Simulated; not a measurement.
## Optical spectrum of CdH2S2 (model structure), level by level

Settings are changed, step by step, from a base run on CdH2S2 (model structure). The cell was made here by substitution or stacking, whether or not such a phase is known.

Method: DFT, PBE, plane-wave PAW, default files, scalar-relativistic, independent-particle optical response without local fields.

Report form: the programs' logs are mostly left out.

## (1) Set-up

The cell holds 5 atoms: 1 Cd, 2 S and 2 H. Cell: a = 4.330 Å, b = 4.330 Å, c = 33.753 Å, α = 90.0°, β = 90.0°, γ = 59.1°. All O replaced by S in a single layer of CdH2O2. Vacuum lies along c. The height across the vacuum is the one that the program set for its solve, not the one typed.

## (2) Relaxation

The structure was built or cut out here, so it is relaxed before any spectrum is computed.

This step: DFT, PBE, plane-wave PAW, default files, scalar-relativistic, relaxation.

File input.yaml:

```yaml
crystal:
  lattice:
    - [4.33039271, 0.0, 0.0]
    - [2.22193568, 3.71689425, 0.0]
    - [0.0, 0.0, 20.12061827]
  atoms:
    - { symbol: Cd, position: [0.31739198, 0.32824498, 0.5] }
    - { symbol: S, position: [0.0, 0.0, 0.56778171] }
    - { symbol: S, position: [0.64563695, 0.64563695, 0.43221829] }
    - { symbol: H, position: [0.09091684, 0.91059284, 0.62366516] }
    - { symbol: H, position: [0.73504411, 0.55472011, 0.37633484] }
  periodic: [true, true, false]
kpoints:
  mp_grid: { grid: [7, 7, 1] }
scf:
  occupations: { method: fermi_dirac, width: 0.05 }
hamiltonian:
  xc: pbe
  pseudopotentials: { kind: paw }
output:
  forces: true
  stress: true
relax:
  f_tol: 0.02
  max_steps: 50
  cell: {}
```

Run with:

```
$ dft run input.yaml --threads 4 --pin off --max-ram 8192MiB --backend cpu --events-out ev --progress --plain --runs-dir out
```

Run time: 16 s. Hardware: 4 threads of AMD EPYC 9R45, shared host; peak memory 0.87 GiB; 58 s of CPU time.

With the open boundary the program solves in a cell lengthened to 33.8 Å along the normal; volumes below are of that cell.

Step by step:

```tsv
step	energy less that of the first step (eV)	largest force component (eV/Å)	volume (Å³)
1	0.0000	6.5647	543.27
2	-0.8908	1.8805	535.11
3	-0.8562	1.4708	529.49
4	-0.9948	0.7754	529.54
5	-1.0346	0.2394	524.23
6	-1.0436	0.1421	522.20
7	-1.0533	0.0861	519.91
8	-1.0556	0.2740	516.59
9	-1.0600	0.0088	519.30
10*	-1.0585	0.0090	519.30
```

Relaxation steps marked * repeat the geometry before them on a plane-wave basis chosen anew for their cell, so energy and pressure can jump there. Relaxation step 3 was tried and not accepted.

The run keeps the 2 symmetry operations that it works with, so distortions that break them were not tested.

```tsv
cell as run	before	after	change
a (Å)	4.330	4.174	-3.6 %
b (Å)	4.330	4.174	-3.6 %
γ (°)	59.13	62.03	+4.9 %
```

The atoms that moved most (Å, along periodic axes as changes of fractional coordinates times the final cell, across vacuum about the mean position):

```tsv
atom	dx	dy	dz	length
H5	-0.129	0.186	-0.117	0.255
H4	-0.093	0.206	0.117	0.255
S3	0.134	-0.091	0.109	0.195
S2	0.010	-0.161	-0.109	0.195
Cd1	0.079	-0.139	0.000	0.160
```

Final coordinates:

```xyz
5
Lattice="4.1725 -0.1055 0.0000 2.0504 3.6355 0.0000 0.0000 0.0000 33.7529" Properties=species:S:1:pos:R:3
Cd    2.0764    1.0205   10.0603
S     0.0096   -0.1613   11.3156
S     4.1513    2.1881    8.8050
H     2.1533    3.5069   12.6655
H     4.0753    2.1248    7.4551
```

The relaxation ends with a largest force component of 0.0090 eV/Å.

## (3) Spectrum

The spectrum is a sum over vertical transitions between filled and empty bands at the fixed density, so many empty bands are needed.

This step: DFT, PBE, plane-wave PAW, default files, scalar-relativistic, independent-particle optical response without local fields.

File input.yaml:

```yaml
crystal:
  lattice:
    - [4.1725035317, -0.1055021057, 0.0]
    - [2.0503669983, 3.6355070607, 0.0]
    - [0.0, 0.0, 20.21]
  atoms:
    - { symbol: Cd, position: [0.3546367692, 0.2910001828, 0.5] }
    - { symbol: S, position: [0.0237698573, -0.0436843602, 0.562113188] }
    - { symbol: S, position: [0.6893213122, 0.6218670947, 0.437886812] }
    - { symbol: H, position: [0.04145209, 0.9658271006, 0.6289058883] }
    - { symbol: H, position: [0.6798098514, 0.604184862, 0.3710941117] }
kpoints:
  mp_grid: { grid: [7, 7, 1] }
scf:
  occupations: { method: fixed }
hamiltonian:
  xc: pbe
  pseudopotentials: { kind: paw }
output:
  optics:
    e_range: [0, 12]
    de: 0.05
    sigma: 0.1
    nscf_kmesh: { grid: [10, 10, 1] }
    bands: { spectra_wanted_up_to: 12 }
```

Wall time 15 s (4 threads); peak memory 1.3 GiB; 56 s of CPU time.

Read-outs, printed or worked out from the files:

- static polarisability along x: 1.937 Å
- onset (0.5 % absorbance, or the direct gap if higher): 2.684 eV
- strongest absorbance peak: 5.229 eV
- peak absorbance: 16.64 %
- least direct gap on the mesh: 2.545 eV
- bands summed: 59
- spectra valid up to: 16.65 eV
- program's estimate of the k-sum error in Im epsilon: 0.15 %
- electrons in the f-sum: 15.20

Absorbance of the free sheet against photon energy; read off at these points:

```tsv
photon energy (eV)	E ∥ x (%)	E ∥ y (%)
2.250	0	0
2.500	0.0390	0.0688
2.750	0.709	0.857
3.000	2.59	2.55
3.250	2.55	2.55
3.500	2.40	2.41
3.750	2.14	2.12
4.000	4.34	3.92
4.250	6.23	5.57
4.500	8.20	8.22
4.750	7.13	8.14
5.000	9.01	9.00
5.250	16.5	16.3
5.500	9.76	9.15
5.750	7.42	7.12
6.000	5.57	5.26
6.250	5.53	5.55
6.500	8.35	8.75
6.750	9.55	10.5
6.850	10.5	10.6
7.000	8.80	9.18
7.250	8.53	8.79
7.500	7.81	8.03
7.750	7.34	7.58
8.000	8.79	8.26
8.150	9.04	8.56
8.250	8.56	8.28
8.500	8.34	7.96
8.750	7.89	7.65
9.000	8.87	8.65
9.250	6.58	6.60
9.500	7.75	7.24
9.550	7.89	7.65
9.750	5.77	6.19
10.000	6.56	6.18
10.250	6.25	6.73
10.500	5.37	5.48
10.750	4.72	4.48
11.000	4.65	4.80
11.250	5.43	5.63
11.500	7.32	7.74
11.750	7.82	7.72
11.800	7.98	7.81
12.000	7.24	6.95
```

## (4) Coarser mesh, 6×6×1

A change of the response mesh tests the sum over the zone.

input.yaml: that of step 3 with these lines changed.

```diff
@@ -23,3 +23,3 @@
     sigma: 0.1
-    nscf_kmesh: { grid: [10, 10, 1] }
+    nscf_kmesh: { grid: [6, 6, 1] }
     bands: { spectra_wanted_up_to: 12 }
```

Wall time 8 s (4 threads); peak memory 1.2 GiB.

This step gave:

* spectra valid up to: 16.62 eV
* program's estimate of the k-sum error in Im epsilon: 0.11 %

The absorbance of the free sheet, E ∥ x has structure finer than the step of the table below, so its rows give means over 0.5 eV, whole bins alone (the curve runs from 0 to 12 eV). Peaks (eV: height): base run 5.25: 16.5, 6.85: 10.5, 11.80: 7.98; coarser mesh, 6×6×1 5.25: 16.5, 6.85: 10.5, 11.80: 7.99.

The runs together, line E ∥ x. Absorbance of the free sheet, E ∥ x against photon energy; means over each step:

```tsv
photon energy (eV)	base run (%)	coarser mesh, 6×6×1 (%)
2.0	0	0
2.5	0.169	0.169
3.0	2.11	2.11
3.5	2.37	2.37
4.0	3.94	3.94
4.5	7.55	7.55
5.0	10.4	10.5
5.5	10.5	10.5
6.0	5.86	5.86
6.5	8.13	8.13
7.0	9.35	9.35
7.5	7.78	7.77
8.0	8.45	8.45
8.5	8.19	8.19
9.0	8.13	8.13
9.5	6.83	6.84
10.0	6.35	6.35
10.5	5.38	5.38
11.0	4.87	4.86
11.5	6.93	6.93
```

The static polarisability stays at 1.94 Å, the least direct gap stays at 2.55 eV, the onset stays at 2.68 eV and the strongest peak stays at 5.23 eV, in 55 % of the base run's time.

## (5) Functional LDA

Another local or semilocal functional on the same cell shows how much of the result is the choice of functional.

This step: DFT, LDA, plane-wave PAW, default files, scalar-relativistic, independent-particle optical response without local fields.

input.yaml: that of step 4 with these lines changed.

```diff
@@ -16,3 +16,3 @@
 hamiltonian:
-  xc: pbe
+  xc: lda
   pseudopotentials: { kind: paw }
@@ -23,3 +23,3 @@
     sigma: 0.1
-    nscf_kmesh: { grid: [6, 6, 1] }
+    nscf_kmesh: { grid: [10, 10, 1] }
     bands: { spectra_wanted_up_to: 12 }
```

Elapsed: 15 s, on 4 threads; peak memory 1.3 GiB; 56 s of CPU time.

Numbers from this step:

- static polarisability along x: 2.119 Å
- onset (0.5 % absorbance, or the direct gap if higher): 2.476 eV
- strongest absorbance peak: 5.036 eV
- peak absorbance: 16.70 %
- least direct gap on the mesh: 2.328 eV
- spectra valid up to: 16.58 eV
- program's estimate of the k-sum error in Im epsilon: 0.04 %
- electrons in the f-sum: 15.28

The runs together, line E ∥ x. Table of absorbance of the free sheet, E ∥ x by photon energy; read off at these points:

```tsv
photon energy (eV)	base run (%)	functional LDA (%)
2.000	0	0
2.250	0	0.0151
2.500	0.0390	0.573
2.750	0.709	2.45
3.000	2.59	2.68
3.250	2.55	2.52
3.500	2.40	2.27
3.750	2.14	4.35
4.000	4.34	4.64
4.250	6.23	9.16
4.500	8.20	8.43
4.750	7.13	8.58
5.000	9.01	16.2
5.050	10.2	16.6
5.250	16.5	10.1
5.500	9.76	7.86
5.750	7.42	6.65
6.000	5.57	4.50
6.250	5.53	8.46
6.500	8.35	8.66
6.750	9.55	8.99
6.850	10.5	8.71
7.000	8.80	9.87
7.250	8.53	7.75
7.500	7.81	7.71
7.750	7.34	7.78
8.000	8.79	9.00
8.150	9.04	8.63
8.250	8.56	8.44
8.500	8.34	8.80
8.750	7.89	8.25
9.000	8.87	7.54
9.250	6.58	5.99
9.500	7.75	7.26
9.550	7.89	6.58
9.750	5.77	5.78
10.000	6.56	6.80
10.250	6.25	5.86
10.500	5.37	5.23
10.750	4.72	4.41
11.000	4.65	4.68
11.250	5.43	5.98
11.500	7.32	7.77
11.750	7.82	7.05
11.800	7.98	6.91
12.000	7.24	6.92
```

The static polarisability goes from 1.94 to 2.12 Å, the least direct gap goes from 2.55 to 2.33 eV, the onset goes from 2.68 to 2.48 eV and the strongest peak goes from 5.23 to 5.04 eV, at about the same cost.

## (6) A changed input

In this try the input is made faulty on purpose, to show what that does.

This step: DFT, PBE, plane-wave PAW, default files, scalar-relativistic, independent-particle optical response without local fields.

input.yaml: that of step 5 with these lines changed.

```diff
@@ -15,4 +15,5 @@
   occupations: { method: fixed }
+  max_iter: 60
 hamiltonian:
-  xc: lda
+  xc: pbe
   pseudopotentials: { kind: paw }
@@ -25 +26,3 @@
     bands: { spectra_wanted_up_to: 12 }
+basis:
+  ecutwfc: 90
```

The job ended after 5.4 s (4 threads; peak memory 0.74 GiB).

The run finished. A setting was moved off its sound value on purpose, so it serves as a test and not as the result.

The fault put into the input: a cutoff far too low (basis = {"ecutwfc": 90}).

The base run's input doesn't have this fault.

The static polarisability goes from 1.94 to 60.3 Å, the least direct gap goes from 2.55 to 0.112 eV, the onset goes from 2.68 to 0.112 eV and the strongest peak, at 5.23 eV before, now lies at 4.58 eV, in 37 % of the base run's time.

The absorbance of the free sheet, E ∥ x has structure finer than the step of the table below, so its rows give means over 0.25 eV, whole bins alone (the curve runs from 0 to 12 eV). Peaks (eV: height): sound run 5.250: 16.5, 6.850: 10.5, 11.800: 7.98; this run 0.800: 3.37, 3.100: 8.83, 4.600: 9.36, 6.350: 6.99, 7.350: 7.07, 8.950: 6.31, 11.750: 6.18.

The runs together, line E ∥ x. The absorbance of the free sheet, E ∥ x by photon energy; means over each step:

```tsv
photon energy (eV)	sound run (%)	this run (%)
0.25	0	2.33
0.50	0	1.82
0.75	0	3.13
1.00	0	2.80
1.25	0	2.25
1.50	0	1.64
1.75	0	2.27
2.00	0	2.87
2.25	1.3e-4	2.82
2.50	0.0866	3.16
2.75	0.798	4.76
3.00	2.38	7.51
3.25	2.55	4.47
3.50	2.39	3.40
3.75	2.28	1.94
4.00	4.06	1.11
4.25	6.28	2.69
4.50	7.92	7.63
4.75	7.19	6.90
5.00	9.56	4.70
5.25	14.8	3.51
5.50	9.90	3.19
5.75	7.56	3.34
6.00	5.67	3.69
6.25	5.95	5.94
6.50	8.34	6.19
6.75	9.47	4.31
7.00	9.18	4.17
7.25	8.54	6.23
7.50	7.78	6.05
7.75	7.47	5.22
8.00	8.67	5.03
8.25	8.52	4.58
8.50	8.24	5.04
8.75	8.01	5.79
9.00	8.57	6.14
9.25	6.88	5.61
9.50	7.31	5.70
9.75	6.04	5.04
10.00	6.52	4.89
10.25	6.34	4.74
10.50	5.37	4.85
10.75	4.77	4.13
11.00	4.76	3.97
11.25	5.50	3.87
11.50	7.14	4.36
11.75	7.76	5.74
```

## (7) Uniaxial strain, x +4.0 %

How does the response follow a deformation of the cell?

input.yaml: that of step 6 with these lines changed.

```diff
@@ -2,4 +2,4 @@
   lattice:
-    - [4.1725035317, -0.1055021057, 0.0]
-    - [2.0503669983, 3.6355070607, 0.0]
+    - [4.339403673, -0.1055021057, 0.0]
+    - [2.1323816782, 3.6355070607, 0.0]
     - [0.0, 0.0, 20.21]
@@ -15,3 +15,2 @@
   occupations: { method: fixed }
-  max_iter: 60
 hamiltonian:
@@ -26,3 +25 @@
     bands: { spectra_wanted_up_to: 12 }
-basis:
-  ecutwfc: 90
```

The job ended after 25 s (4 threads; peak memory 1.7 GiB).

Numbers from this step:

```
static polarisability along x                         : 1.967 Å
onset (0.5 % absorbance, or the direct gap if higher) : 2.507 eV
strongest absorbance peak                             : 5.048 eV
peak absorbance                                       : 15.95 %
least direct gap on the mesh                          : 2.390 eV
bands summed                                          : 60
spectra valid up to                                   : 16.48 eV
program's estimate of the k-sum error in Im epsilon   : 0.11 %
electrons in the f-sum                                : 15.11
```

The atoms keep their fractional positions in the strained cell; they aren't relaxed.

The runs together, line E ∥ x. Table of absorbance of the free sheet, E ∥ x by photon energy; read off at these points:

```tsv
photon energy (eV)	base run (%)	uniaxial strain, x +4.0 % (%)
2.000	0	0
2.250	0	0.00178
2.500	0.0390	0.468
2.750	0.709	2.24
3.000	2.59	2.74
3.250	2.55	2.61
3.500	2.40	2.48
3.750	2.14	2.15
4.000	4.34	3.47
4.250	6.23	5.71
4.500	8.20	9.65
4.750	7.13	9.82
5.000	9.01	15.2
5.050	10.2	15.9
5.250	16.5	10.7
5.500	9.76	8.33
5.750	7.42	4.66
6.000	5.57	4.20
6.250	5.53	5.04
6.500	8.35	7.50
6.750	9.55	9.15
6.850	10.5	9.77
7.000	8.80	9.02
7.250	8.53	7.65
7.500	7.81	7.62
7.750	7.34	6.91
8.000	8.79	7.96
8.150	9.04	8.43
8.250	8.56	8.21
8.500	8.34	8.23
8.750	7.89	7.99
9.000	8.87	5.68
9.250	6.58	5.18
9.500	7.75	6.62
9.550	7.89	6.67
9.750	5.77	5.62
10.000	6.56	6.44
10.250	6.25	5.72
10.500	5.37	5.00
10.750	4.72	4.32
11.000	4.65	4.87
11.250	5.43	5.55
11.500	7.32	7.07
11.750	7.82	7.75
11.800	7.98	7.55
12.000	7.24	6.74
```

The static polarisability goes from 1.94 to 1.97 Å, the least direct gap goes from 2.55 to 2.39 eV, the onset goes from 2.68 to 2.51 eV and the strongest peak goes from 5.23 to 5.05 eV, at 1.7 times the base run's time.

## (8) Functional PBEsol

The geometry of step 3 again, with the functional changed.

This step: DFT, PBEsol, plane-wave PAW, default files, scalar-relativistic, independent-particle optical response without local fields.

input.yaml: that of step 7 with these lines changed.

```diff
@@ -2,4 +2,4 @@
   lattice:
-    - [4.339403673, -0.1055021057, 0.0]
-    - [2.1323816782, 3.6355070607, 0.0]
+    - [4.1725035317, -0.1055021057, 0.0]
+    - [2.0503669983, 3.6355070607, 0.0]
     - [0.0, 0.0, 20.21]
@@ -16,3 +16,3 @@
 hamiltonian:
-  xc: pbe
+  xc: pbesol
   pseudopotentials: { kind: paw }
```

Total energies of two functionals don't compare.

Run time: 15 s. Hardware: 4 threads; peak memory 1.3 GiB.

Read-outs, printed or worked out from the files:

- static polarisability along x: 2.013 Å
- onset (0.5 % absorbance, or the direct gap if higher): 2.625 eV
- strongest absorbance peak: 5.163 eV
- peak absorbance: 16.77 %
- least direct gap on the mesh: 2.483 eV
- bands summed: 59
- spectra valid up to: 16.58 eV
- program's estimate of the k-sum error in Im epsilon: 0.14 %
- electrons in the f-sum: 15.26

The runs together, line E ∥ x. The absorbance of the free sheet, E ∥ x by photon energy; read off at these points:

```tsv
photon energy (eV)	base run (%)	functional PBEsol (%)
2.250	0	3.2e-5
2.500	0.0390	0.131
2.750	0.709	0.960
3.000	2.59	2.72
3.250	2.55	2.57
3.500	2.40	2.41
3.750	2.14	2.84
4.000	4.34	4.60
4.250	6.23	7.14
4.500	8.20	8.66
4.750	7.13	7.69
5.000	9.01	10.8
5.150	14.5	16.7
5.250	16.5	14.2
5.500	9.76	8.97
5.750	7.42	7.14
6.000	5.57	5.06
6.250	5.53	7.51
6.500	8.35	8.19
6.750	9.55	10.1
6.850	10.5	9.00
7.000	8.80	9.46
7.250	8.53	7.70
7.500	7.81	7.63
7.750	7.34	7.31
8.000	8.79	8.77
8.150	9.04	8.99
8.250	8.56	8.44
8.500	8.34	8.60
8.750	7.89	7.91
9.000	8.87	8.85
9.250	6.58	6.08
9.500	7.75	7.82
9.550	7.89	7.39
9.750	5.77	5.73
10.000	6.56	6.79
10.250	6.25	6.20
10.500	5.37	5.54
10.750	4.72	4.50
11.000	4.65	4.58
11.250	5.43	5.53
11.500	7.32	7.40
11.750	7.82	7.76
11.800	7.98	7.57
12.000	7.24	7.13
```

The static polarisability goes from 1.94 to 2.01 Å, the least direct gap goes from 2.55 to 2.48 eV, the onset goes from 2.68 to 2.62 eV and the strongest peak goes from 5.23 to 5.16 eV, at about the same cost.

## (9) Cost and result

Missteps, static runs and runs along another axis are left out of this table.

Times are for 4 threads of AMD EPYC 9R45, shared host. The series side by side:

```tsv
no.	run	static polarisability along x (Å)	least direct gap on the mesh (eV)	onset (0.5 % absorbance, or the direct gap if higher) (eV)	strongest absorbance peak (eV)	time	memory (GiB)
1	spectrum	1.937	2.545	2.684	5.229	15 s	1.3
2	coarser mesh, 6×6×1	1.937	2.545	2.684	5.229	8 s	1.2
3	functional LDA	2.119	2.328	2.476	5.036	15 s	1.3
4	uniaxial strain, x +4.0 %	1.967	2.390	2.507	5.048	25 s	1.7
5	functional PBEsol	2.013	2.483	2.625	5.163	15 s	1.3
```

## (10) What came out

```yaml
static_polarisability_along_x: 1.94 Å
onset_0p5_absorbance_or_the_direct_gap_if_higher: 2.68 eV
strongest_absorbance_peak: 5.23 eV
peak_absorbance: 16.6 %
```

**Reading.** The static polarisability, missteps apart, moves most in “functional LDA” (+9 %), “functional PBEsol” (+4 %) and “uniaxial strain, x +4.0 %” (+2 %). It changes by under 1 % in “coarser mesh, 6×6×1”. In the base run the highest peak of the absorbance is 16.6 % of normally incident light, at 5.23 eV (E ∥ x, up to 12 eV). Across the runs of step 9 the static polarisability along x runs from 1.94 Å (spectrum) to 2.12 Å (functional LDA), while the wall time spans a factor of 3.1. Excitons and phonon-assisted transitions are missing, and so are local fields; PBE gaps are as a rule too small, which pulls the onset down and the polarisability up. In the base run ε includes the program's bounded estimate of what the bands above those summed add. In the base run the cell is 20.2 Å high, and the in-plane polarisability is (ε − 1) times that height over 4π; a run in another cell uses its own height.

[Logs are printed without paths, hosts, clocks, repeated set-up lines and the standing remarks that a program may print on its own settings, such as how far it seeks lower states.]

[Hosts, paths, dates, database ids (printed as entryN), source tags and the programs' standing remarks are cut or masked in the printed files.]
